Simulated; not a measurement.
# V_F (site 1) in SnF4 (I4/mmm), charge 0, part 2 of 3

One charge state (0) of a vacancy in SnF4 (I4/mmm), run in a cell of 40 host atoms with 1 F taken out.

Plane-wave PAW DFT, LDA and PBE0 form with 0.391 exact exchange; relaxation and single points of a defect supercell.

So far. Step 2 (The atoms on their starting sites, LDA): The largest moments in the atoms' spheres: Sn35 0.07, F23 0.04, F12 0.04, F37 0.04, F38 0.04, F39 0.03 μB.

## 3. Relaxing the atoms

Level of this step: plane-wave PAW DFT, LDA; relaxation of all atoms of a supercell.

Each atom starts 0.05 Å or so off its site in a random direction: a symmetric start keeps its symmetry, and would miss off-centre moves and Jahn–Teller distortions.

File q0_M1.relax/input.yaml:

```yaml
crystal:
  lattice:
    - [-2.02066583, 2.02066583, 3.78527086]
    - [2.02066583, -2.02066583, 3.78527086]
    - [2.02066583, 2.02066583, -3.78527086]
  atoms:
    - { symbol: Sn, position: [0.0, 0.0, 0.0] }
    - { symbol: F, position: [0.75136, 0.75136, 0.0] }
    - { symbol: F, position: [0.5, 0.0, 0.5] }
    - { symbol: F, position: [0.0, 0.5, 0.5] }
    - { symbol: F, position: [0.24864, 0.24864, 0.0] }
  supercell: [2, 2, 2]
  defects: [{ vacancy: 6 }]
basis:
  ecutwfc: 420
  xc_grid: 2
hamiltonian:
  xc: lda
kpoints:
  mp_grid: { grid: [1, 1, 1] }
magnetization:
  spin_polarized: true
  initial_magnetization: 1
  spin_locking: { lock_magnetization: hard }
scf:
  occupations: { method: fixed }
  max_iter: 60
output:
  forces: true
  charged_corrections:
    epsilon: 2.56
    static_epsilon: [12.48, 12.48, 4.33]
    defect_position: [0.37568, 0.37568, 0.5]
relax:
  f_tol: 0.02
  max_steps: 60
  random_displacement: { amplitude: 0.05, seed: 12 }
checkpoint:
  write: "../q0_M1.relax.run"
  compress: false
  write_wavefunctions: true
  write_every: 100000
```

Run with:

```bash
dft run input.yaml --threads 4 --pin off --max-ram 9420MiB --backend cpu --events-out ev --progress --plain --runs-dir out
```

Numbers of over 12 decimals in the logs are rounded to 6 here.

What it wrote:

```text
[...]
Crystal: 39 atoms, lattice volume = 494.579 Å³
Basis set: ecut = 420 eV, 9669 PW (Γ), exchange–correlation on 128×128×128 points (8 copies of the dense FFT grid, shifted against one another)
Bands: 204, of which v1, the nominal top of the filled ones, is band 165 counted from 1 (164 counted from 0)
Symmetry: 1 space group operations
k-points: 1
[...]
Starting moments: Σ|m| = 1 μB on 39 of 39 sites
[...]
SCF iter   1: F=—  HF=-71658.953911 eV  |F-HF|=—  |Δ(HF+E_count)|=         —  Δρ=4.90e-2 (↑4.74e-2 ↓4.90e-2)  dr2=2.92e1  dr2_m=1.05e-1  M=1.000 μB ∫|m|=1.047 μB  β_m=0.30  ethr=3.10e-3  ⟨swp⟩=4.0  Hψ=1412  notcnv=0  defer=74
[...]
SCF iter   9: F=-71646.145059 eV  HF=-71646.145060 eV  |F-HF|=4.19e-7  |Δ(HF+E_count)|=   1.56e-7  Δρ=1.16e-5 (↑1.16e-5 ↓1.11e-5)  dr2=2.66e-6  dr2_m=7.66e-9  M=1.000 μB ∫|m|=1.068 μB  ethr=3.04e-9  ⟨swp⟩=2.0  Hψ=1362  notcnv=0
SCF 1 converged in 9 iterations: F = -71646.145059 eV  dr2 = 2.66e-6
[...]
relax step   1: F+E_penalty+E_count = -71646.14505925 eV  Δ(F+E_penalty+E_count) = +0.000e0 eV  max|allowed force component| = 2.243e0 eV/Å  Δτ_max = 0.0000 Å  (9 SCF iters, dr2 threshold 1.00e-5 eV, accepted)
[...]
relax step   2: F+E_penalty+E_count = -71646.83345369 eV  Δ(F+E_penalty+E_count) = -6.884e-1 eV  max|allowed force component| = 6.465e-1 eV/Å  Δτ_max = 0.1284 Å  (6 SCF iters, dr2 threshold 1.00e-4 eV, accepted)
relax step   3: F+E_penalty+E_count = -71647.00982452 eV  Δ(F+E_penalty+E_count) = -1.764e-1 eV  max|allowed force component| = 3.174e-1 eV/Å  Δτ_max = 0.2000 Å  (7 SCF iters, dr2 threshold 2.61e-5 eV, accepted)
relax step   4: F+E_penalty+E_count = -71647.05599638 eV  Δ(F+E_penalty+E_count) = -4.617e-2 eV  max|allowed force component| = 3.008e-1 eV/Å  Δτ_max = 0.1956 Å  (8 SCF iters, dr2 threshold 8.37e-6 eV, accepted)
relax step   5: F+E_penalty+E_count = -71647.08629874 eV  Δ(F+E_penalty+E_count) = -3.030e-2 eV  max|allowed force component| = 3.554e-2 eV/Å  Δτ_max = 0.0561 Å  (5 SCF iters, dr2 threshold 2.18e-5 eV, accepted)
[...]
relax step   6: F+E_penalty+E_count = -71647.08732088 eV  Δ(F+E_penalty+E_count) = -1.022e-3 eV  max|allowed force component| = 8.947e-3 eV/Å  Δτ_max = 0.0088 Å  (6 SCF iters, accepted)
NSCF: frozen V_eff on 1 k-points
the band table was solved once a step of the walk had ended and its energy, with any forces and stress, was formed, with the checks that follow a solve (1837 applications of the Hamiltonian). They found nothing against the state; [...]
SCF converged after 6 iterations
[...]
Magnetization: 1.0000 μB (165.0000 up, 164.0000 down)
Absolute magnetization: 1.0316 μB (∫|ρ↑−ρ↓|, with the PAW one-centre terms)
[...]
Per-site moments (μB) at R_I (Å): [(0.00399062, 0.778129), (0.00477524, 0.781544), (0.00155959, 0.836890), [... 36 left out ...]
Free energy (F): -71647.087321 eV
[...]
Internal energy: -71647.087321 eV  (E = F + TS)
E sigma→0 (E₀):  -71647.087321 eV
Fermi energy:    5.293980 (↑ 5.293980, ↓ 2.824261) eV
[...]
--- Forces (eV/Å), atoms counted from 1 ---
  atom   1  Sn     0.00368853     0.00297482     0.00602060
  atom   2  F      0.00026276     0.00025549    -0.00382697
  atom   3  F      0.00040411    -0.00056162    -0.00148632
  atom   4  F     -0.00069919     0.00006877    -0.00121209
  atom   5  F     -0.00067974     0.00014688     0.00121811
  atom   6  Sn     0.00045302    -0.00009270    -0.00087559
  atom   7  F     -0.00051093     0.00150673     0.00208147
  atom   8  F     -0.00028889    -0.00090784     0.00290506
  atom   9  F     -0.00055492     0.00110590     0.00337592
  atom  10  Sn     0.00200618     0.00068671    -0.00193307
  atom  11  F      0.00015188     0.00054695     0.00001414
  atom  12  F     -0.00045931     0.00612809    -0.00042654
  atom  13  F     -0.00112111     0.00040005     0.00168055
  atom  14  F      0.00170355    -0.00085913    -0.00032427
  atom  15  Sn    -0.00455664     0.00392943     0.00273782
  atom  16  F     -0.00077831     0.00161296    -0.00413663
  atom  17  F      0.00015056    -0.00032647    -0.00067137
  atom  18  F      0.00040209    -0.00168180    -0.00157005
  atom  19  F      0.00110352    -0.00164436     0.00081353
  atom  20  Sn    -0.00023868     0.00030963    -0.00238277
  atom  21  F     -0.00155355     0.00005854     0.00111272
  atom  22  F      0.00023241    -0.00161008     0.00245120
  atom  23  F      0.00470849     0.00035106    -0.00233681
  atom  24  F      0.00016496    -0.00041013    -0.00029570
[...]
atom  32  F      0.00087363     0.00058179    -0.00116694
  atom  33  F      0.00019026     0.00018281     0.00064189
  atom  34  F      0.00200224     0.00175333    -0.00061245
  atom  35  Sn    -0.00136737     0.00013934    -0.00336271
  atom  36  F      0.00019005    -0.00019110     0.00276129
  atom  37  F      0.00025835    -0.00894645    -0.00161013
  atom  38  F     -0.00406695     0.00056554    -0.00064408
  atom  39  F      0.00134371    -0.00104744     0.00124819
  max |Σ_I F_I| component: 3.80e-5 eV/Å
--- Band table (eV) ---
[...]
--- Relaxed structure (6 steps of the walk, 6 accepted, 0 SCFs on fresh bases) ---
  F+E_penalty+E_count = -71647.08732088 eV   max|allowed force component| = 8.947e-3 eV/Å
  atoms:
    - { symbol: Sn, position: [-0.001474, -0.001932, -0.000371] }
    - { symbol: F, position: [0.388535, 0.387653, 0.028729] }
    - { symbol: F, position: [0.245518, 0.004213, 0.260225] }
    - { symbol: F, position: [0.004810, 0.244978, 0.260437] }
    - { symbol: F, position: [0.133079, 0.132540, 0.019954] }
    - { symbol: Sn, position: [-0.003248, -0.004234, 0.501402] }
    - { symbol: F, position: [0.248331, -0.001846, 0.750730] }
    - { symbol: F, position: [-0.001025, 0.247219, 0.750780] }
    - { symbol: F, position: [0.121347, 0.120891, 0.501184] }
    - { symbol: Sn, position: [3.3433766724544345e-5, 0.498202, 0.002230] }
    - { symbol: F, position: [0.374067, 0.873353, 0.001276] }
    - { symbol: F, position: [0.253039, 0.497233, 0.256375] }
    - { symbol: F, position: [-0.000960, 0.748817, 0.252072] }
    - { symbol: F, position: [0.125008, 0.623391, 0.001659] }
    - { symbol: Sn, position: [-0.001423, 0.499547, 0.501101] }
    - { symbol: F, position: [0.388322, 0.860359, 0.501251] }
    - { symbol: F, position: [0.245506, 0.485800, 0.741868] }
    - { symbol: F, position: [0.019003, 0.755158, 0.764450] }
    - { symbol: F, position: [0.133290, 0.613709, 0.501285] }
    - { symbol: Sn, position: [0.499202, -0.001725, 0.001420] }
    - { symbol: F, position: [0.874707, 0.373472, 0.002092] }
    - { symbol: F, position: [0.749620, -0.002003, 0.252132] }
    - { symbol: F, position: [0.498111, 0.251348, 0.255562] }
    - { symbol: F, position: [0.624674, 0.123587, 0.001473] }
    - { symbol: Sn, position: [0.499941, -0.001957, 0.501070] }
    - { symbol: F, position: [0.860464, 0.388282, 0.501246] }
    - { symbol: F, position: [0.755632, 0.018250, 0.764186] }
    - { symbol: F, position: [0.486505, 0.245092, 0.742006] }
    - { symbol: F, position: [0.614223, 0.132640, 0.501244] }
    - { symbol: Sn, position: [0.499979, 0.499490, 0.002526] }
    - { symbol: F, position: [0.860534, 0.859692, -0.027233] }
    - { symbol: F, position: [0.755701, 0.492101, 0.238019] }
    - { symbol: F, position: [0.492823, 0.755166, 0.238252] }
    - { symbol: F, position: [0.614112, 0.613510, -0.018019] }
    - { symbol: Sn, position: [0.533408, 0.531569, 0.502343] }
    - { symbol: F, position: [0.871448, 0.870390, 0.501285] }
    - { symbol: F, position: [0.744734, 0.497115, 0.748036] }
    - { symbol: F, position: [0.498093, 0.743015, 0.747250] }
    - { symbol: F, position: [0.657751, 0.657232, 0.501058] }
```

The job ended after 21 s (4 threads of Arm Neoverse V2, shared host; peak memory 0.91 GiB; 80 s of CPU time).

Step by step:

```tsv
step	energy less that of the first step (eV)	largest force component (eV/Å)
1	0.0000	2.2431
2	-0.6884	0.6465
3	-0.8648	0.3174
4	-0.9109	0.3008
5	-0.9412	0.0355
6	-0.9423	0.0089
```

The atoms that moved most (Å, from the sites as typed, ahead of the random displacement, the mean shift of all atoms taken out):

```tsv
atom	dx	dy	dz	length
F39	0.000	-0.002	0.496	0.496
Sn35	0.000	0.008	0.475	0.476
F26	0.115	-0.116	-0.028	0.166
F31	-0.116	-0.115	-0.028	0.166
F2	0.110	0.111	-0.028	0.159
F16	-0.110	0.109	-0.028	0.158
F33	0.000	-0.106	0.075	0.130
F27	0.106	-0.002	0.075	0.130
```

The relaxed structure:

```xyz
39
Lattice="-4.0413 4.0413 7.5705 4.0413 -4.0413 7.5705 4.0413 4.0413 -7.5705" Properties=species:S:1:pos:R:3 pbc="T T T"
Sn   -0.0033    0.0004   -0.0230
F     0.1125    0.1197    5.6587
F     0.0765    2.0268   -0.0794
F     2.0231    0.0819   -0.0806
F     0.0785    0.0828    1.8598
Sn    2.0223    2.0303   -3.8525
F     2.0229    4.0450   -3.8174
F     4.0374    2.0309   -3.8200
F     2.0236    2.0273   -1.9604
Sn    2.0223   -2.0043    3.7550
F     2.0229   -2.0126    9.4340
F     2.0230    0.0492    3.7391
F     4.0488   -2.0114    3.7534
F     2.0208   -2.0074    5.6532
Sn    4.0497    0.0005   -0.0225
F     3.9334    0.1181    5.6584
F     3.9692    2.0270   -0.0800
F     6.0644    0.1143    0.0735
F     3.9674    0.0843    1.8602
Sn   -2.0187    2.0301    3.7554
F    -2.0172    2.0341    9.4336
F    -2.0186    4.0565    3.7511
F     0.0356    2.0301    3.7391
F    -2.0191    2.0310    5.6536
Sn   -0.0033    4.0533   -0.0234
F     0.1175    3.9339    5.6590
F     0.1083    6.0683    0.0734
F     2.0231    3.9743   -0.0788
F     0.0795    3.9719    1.8595
Sn    0.0082    0.0122    7.5474
F    -0.1135   -0.1067   13.2292
F    -0.1034    2.0272    7.6446
F     2.0231   -0.0974    7.6443
F    -0.0753   -0.0704    9.4302
Sn    2.0227    2.0376    4.2594
F     2.0216    2.0301    9.3917
F     2.0223    4.0238    3.7384
F     4.0097    2.0301    3.7388
F     2.0228    2.0270    6.1619
```

The largest force component ends at 0.0089 eV/Å, within the tolerance of 0.02 eV/Å. The energy fell by 0.94 eV, counted from the randomly displaced start.

The atoms nearest to the centre after the run:

```tsv
atom	distance (Å)
Sn35	2.357
F12	2.694
F23	2.704
F38	2.707
F37	2.717
F5	2.744
F19	2.746
F29	2.753
F34	2.755
F4	2.774
F3	2.777
F17	2.780
F28	2.783
```

## 4. Levels and charges at this geometry

The energy is taken again at one point at (¼, ¼, ¼), on the same structure. This run also reports how far each state near the gap is spread, and the spin density at the nuclei.

The sampling is now one point at (¼, ¼, ¼).

File q0_M1.quarter/input.yaml:

```yaml
crystal:
  checkpoint: "../q0_M1.relax.run"
  host: checkpoint
basis:
  ecutwfc: 420
  xc_grid: 2
hamiltonian:
  xc: lda
kpoints:
  mp_grid: { grid: [1, 1, 1], shift: [0.25, 0.25, 0.25] }
magnetization:
  spin_polarized: true
  initial_magnetization: 1
  spin_locking: { lock_magnetization: hard }
scf:
  occupations: { method: fixed }
  max_iter: 60
output:
  forces: true
  charged_corrections:
    epsilon: 2.56
    static_epsilon: [12.48, 12.48, 4.33]
    defect_position: [0.37568, 0.37568, 0.5]
  eigenvalues: true
  eigenstates: { localisation: true }
  populations: true
  efg: {}
  write_density: true
  write_potential: true
  volumetric_format: npy
checkpoint:
  write: "../q0_M1.quarter.run"
  compress: false
  write_wavefunctions: false
  write_every: 100000
```

What it wrote:

```text
[...]
crystal.checkpoint: the structure is that of <dir>, a `relax` run, at its step 6: its result, under lda at a charge of 0 e; 39 atoms read, 0 with a starting moment; no density is read with it (checkpoint.read); crystal.structure_sha256 for this input is
Sn: output.efg is read without spin–orbit coupling, which moves field gradients at and beside such atoms by some per cent and up to a factor of two; PAW files take it under magnetization.noncollinear and magnetization.spin_orbit
[...]
Crystal: 39 atoms, lattice volume = 494.579 Å³
Basis set: ecut = 420 eV, 9669 PW (Γ), exchange–correlation on 128×128×128 points (8 copies of the dense FFT grid, shifted against one another)
Bands: 204, of which v1, the nominal top of the filled ones, is band 165 counted from 1 (164 counted from 0)
Symmetry: 1 space group operations
[...]
k-points: 1
[...]
atom  37  F  V_zz =   +16.539961   η = 0.0254   by run symmetry: allowed
[...]
atom  38  F  V_zz =   +16.553666   η = 0.0255   by run symmetry: allowed
[...]
--- Band table (eV) ---
[...]
--- Löwdin populations: 39 sites ---
  site symbol       q [e]    m [muB]
     0     Sn     11.9950     0.0034
     1      F      7.4625     0.0019
  [... 1 atom left out ...]
     3      F      7.4503     0.0005
     4      F      7.4643     0.0014
  [... 6 atoms left out ...]
    11      F      7.4492     0.0549
  [... 6 atoms left out ...]
    18      F      7.4643     0.0014
  [... 3 atoms left out ...]
    22      F      7.4492     0.0553
  [... 5 atoms left out ...]
    28      F      7.4644     0.0014
  [... 4 atoms left out ...]
    33      F      7.4644     0.0014
    34     Sn     12.3756     0.5514
  [... 1 atom left out ...]
    36      F      7.4492     0.0557
    37      F      7.4492     0.0553
  [... 1 atom left out ...]
  spilling = 0.004381 (of n_electrons = 329.000000)
[key lines of the parts left out:]
SCF converged after 12 iterations
Magnetization: 1.0000 μB (165.0000 up, 164.0000 down)
Free energy (F): -71646.225605 eV
Fermi energy:    6.429840 (↑ 6.429840, ↓ 2.690223) eV
```

Elapsed: 18 s, on 4 threads; peak memory 1.3 GiB.

Under LDA at one point at (¼, ¼, ¼) the largest force component on this structure is 1.40 eV/Å, so it isn't at rest in these settings.

From eigenstates.tsv, first k-point; energies on the run's zero. The participation number counts the atoms that a state is spread over, of 39; bands count from 0.

```tsv
spin	band	energy (eV)	occupation	participation	largest share on	share
down	158	2.511	1.00	6.5	F14	0.24
down	159	2.557	1.00	6.1	F14	0.26
down	160	2.587	1.00	3.5	F39	0.46
down	161	2.587	1.00	3.5	F39	0.46
down	162	2.659	1.00	6.2	F21	0.25
down	163	2.690	1.00	6.4	F21	0.24
down	164	6.866	0.00	5.0	Sn35	0.40
down	165	7.802	0.00	22.0	Sn20	0.13
down	166	7.803	0.00	22.0	Sn10	0.12
down	167	7.815	0.00	20.0	Sn6	0.15
down	168	8.030	0.00	18.1	Sn25	0.09
up	159	2.538	1.00	4.0	F39	0.41
up	160	2.539	1.00	4.0	F39	0.41
up	161	2.546	1.00	6.2	F14	0.25
up	162	2.655	1.00	6.2	F21	0.25
up	163	2.680	1.00	6.5	F21	0.23
up	164	6.430	1.00	4.8	Sn35	0.41
up	165	7.783	0.00	20.5	Sn20	0.14
up	166	7.783	0.00	20.5	Sn10	0.14
up	167	7.807	0.00	20.1	Sn6	0.14
up	168	8.013	0.00	17.7	Sn25	0.09
up	169	8.238	0.00	14.9	Sn6	0.19
```

Under LDA at one point at (¼, ¼, ¼), the highest filled state is spin up, spread over 5 of 39 atoms, and the lowest empty one, 0.44 eV above it, is spin down, spread over 5 of 39 atoms.

Valence electrons by atom (Löwdin), nearest atoms first, with the excess over far atoms of the same element, which can also hold differences between inequivalent host sites (the log counts sites from 0):

```tsv
atom	distance from the centre (Å)	electrons	excess
Sn35	2.36	12.376	0.362
F12	2.69	7.449	-0.007
F23	2.70	7.449	-0.007
F38	2.71	7.449	-0.007
F37	2.72	7.449	-0.007
F5	2.74	7.464	0.008
F19	2.75	7.464	0.008
F29	2.75	7.464	0.008
```

The largest moments in the atoms' spheres: Sn35 0.11, F39 0.08, F37 0.06, F38 0.06, F23 0.06, F12 0.06 μB.

Contact couplings A = (2/3) μ0 ge μB gN μN ρs / (2S h), for each element's most abundant magnetic isotope:

```tsv
atom	isotope	distance from the centre (Å)	contact spin density (e/Å³)	A (MHz)
Sn35	119Sn	2.36	108	-26747.9
F37	19F	2.72	1.80	1121.7
F38	19F	2.71	1.79	1117.9
F23	19F	2.70	1.79	1117.8
F12	19F	2.69	1.78	1112.9
F39	19F	4.26	0.705	439.6
Sn15	119Sn	3.45	0.374	-92.9
Sn1	119Sn	3.45	0.374	-92.8
Sn30	119Sn	3.46	0.361	-89.7
Sn25	119Sn	3.46	0.360	-89.4
```

Spin density in the ab plane at fractional z = 0.500, through the centre, with atoms of Sn and F within 0.45 Å of it.

Ten even steps from '0' (-0.15 e/Å³) to '9' (0.40 e/Å³), each cell a mean:
```
222222222222222222222222222
222222222222222222222222222
222222222222222222222222222
222222222222222222222222222
222222222222222222222222222
222222222222222222222222222
222222222222222223332222222
222222222222332234632222222
222222222223333249532222222
222222222233433323322222222
222222222234410132222222222
222222222234530133322222222
222222222234554343322222222
222222222233444433322222222
222222222223333332222222222
222222222222223222222222222
222222222222222222222222222
222222222222222222222222222
222222222222222222222222222
222222222222222222222222222
222222222222222222222222222
222222222222222222222222222
222222222222222222222222222
222222222222222222222222222
```
Columns run along a (9.5 Å), rows up along b (9.5 Å). Atoms in or near the plane, at fractional coordinates: Sn at (0.00, 0.00), F at (0.12, 0.12), Sn at (0.00, 0.50), F at (0.39, 0.86), F at (0.13, 0.61), Sn at (0.50, 0.00), F at (0.86, 0.39), F at (0.61, 0.13), Sn at (0.53, 0.53), F at (0.87, 0.87), F at (0.66, 0.66).

Electrostatic potential energy in the ab plane at fractional z = 0.500, through the centre, with atoms of Sn and F within 0.45 Å of it. With pseudopotentials it is smooth inside the atoms' cores, unlike the true potential.

Ten even steps from '_' (-37 eV) to '@' (19 eV), each cell a mean:
```
@@%%==**##%%%%%%%%%%**==##@@@@**==**%%%%%%%%%%##++++@@
**++==**##%%%%%%%%++======++++==++##%%%%%%%%==::--====
++++**##%%%%%%%%##..____==++++++**##%%%%%%##..____--**
######%%%%%%%%%%%%::____--########%%%%%%%%%%--____--##
%%%%%%%%%%%%%%%%%%##----**%%%%%%%%%%%%%%%%%%%%++==##%%
%%%%%%%%%%%%%%%%%%%%%%%%%%%%%%%%%%%%%%%%%%%%%%%%%%%%%%
%%%%%%%%%%%%%%%%%%%%%%%%%%%%%%%%**--++%%%%%%%%%%%%%%%%
%%%%++==**%%%%%%%%%%%%%%########::____==%%%%%%%%%%%%%%
##**..____++%%%%%%%%%%##++==++++--____::##%%%%######**
==++::____--%%%%%%%%##**==**##++====--++%%%%%%##++====
##====----**%%%%%%%%##++++@@@@@@++++##%%%%%%%%**==++%%
@@%%==**##%%%%%%%%%%##**==%%@@@@**==##%%%%%%%%##==**@@
@@%%==++##%%%%%%%%%%%%##++==**##==++##%%%%%%****++++@@
++====**##%%%%%%%%%%%%%%##**++==++**##%%%%**..__::====
++++**##%%%%%%%%%%%%%%%%%%##########%%%%%%**______==**
######%%%%%%%%%%%%%%%%%%%%%%%%%%%%%%%%%%%%%%==....**%%
%%%%%%%%%%%%%%%%%%%%%%%%%%%%%%%%%%%%%%%%%%%%%%####%%%%
%%%%%%%%%%%%%%%%%%%%%%%%%%%%%%%%%%%%%%%%%%%%%%%%%%%%%%
%%%%%%%%%%%%%%%%%%%%%%%%%%%%%%%%##%%%%%%%%%%%%%%%%%%%%
%%##----**%%%%%%%%%%%%%%%%%%##--..::##%%%%%%%%%%%%%%%%
##++____..**%%%%%%%%####**##**..____==%%%%%%%%%%######
==++..____++%%%%%%##**++====++--____==%%%%%%%%##**====
##==++====##%%%%%%##++==**%%**==++**##%%%%%%%%**==++##
@@##==**%%%%%%%%%%##++==%%@@@@++++##%%%%%%%%%%**==##@@
```
Columns run along a (9.5 Å; values clipped at the 3rd and 97th percentile), rows up along b (9.5 Å). Atoms in or near the plane, at fractional coordinates: Sn at (0.00, 0.00), F at (0.12, 0.12), Sn at (0.00, 0.50), F at (0.39, 0.86), F at (0.13, 0.61), Sn at (0.50, 0.00), F at (0.86, 0.39), F at (0.61, 0.13), Sn at (0.53, 0.53), F at (0.87, 0.87), F at (0.66, 0.66).

Valence density in the ab plane at fractional z = 0.500, through the centre, with atoms of Sn and F within 0.45 Å of it. It is the smooth field of the valence electrons, not physical close to the nuclei.

Values in e/Å³, 13 rows by 16 columns, each cell a mean:
```
 7  1  0  0  0  1  1  3  7  1  0  0  0  1  1  4
 0  0  0  0  0  4  9  2  0  0  0  0  0  6  8  1
 0  0  0  0  0  1  3  1  0  0  0  0  0  1  2  0
 0  0  0  0  0  0  0  0  0  1  3  1  0  0  0  0
 0  4  7  1  0  0  0  0  1  1  9  4  0  0  0  0
 3  2  5  1  0  0  0  2  9  3  1  1  0  0  0  3
10  1  0  0  0  0  0  1  7  4  0  0  0  1  1  7
 2  1  0  0  0  0  0  0  0  0  0  0  1  7  5  1
 0  0  0  0  0  0  0  0  0  0  0  0  0  3  4  0
 0  0  0  0  0  0  0  0  0  0  0  0  0  0  0  0
 0  3  2  0  0  0  0  0  1  4  3  0  0  0  0  0
 1  5  8  1  0  0  0  1  1  5  6  1  0  0  0  1
 7  1  1  0  0  0  1  7  8  1  1  0  0  0  1  7
```
Columns run along a (9.5 Å), rows up along b (9.5 Å). Atoms in or near the plane, at fractional coordinates: Sn at (0.00, 0.00), F at (0.12, 0.12), Sn at (0.00, 0.50), F at (0.39, 0.86), F at (0.13, 0.61), Sn at (0.50, 0.00), F at (0.86, 0.39), F at (0.61, 0.13), Sn at (0.53, 0.53), F at (0.87, 0.87), F at (0.66, 0.66).

(Part 2 of 3 ends here.)

[Logs are printed without paths, hosts, clocks, repeated set-up lines and the standing remarks that a program may print on its own settings, such as how far it seeks lower states.]

[Hosts, paths, dates, database ids (printed as entryN), source tags and the programs' standing remarks are cut or masked in the printed files.]

[A defect's name tells the site on which it was built; relaxed atoms can leave that site.]

[For some hosts the program warned that the k-mesh of the response run may be too coarse for force constants and the static dielectric constant; such warnings are not shown here.]
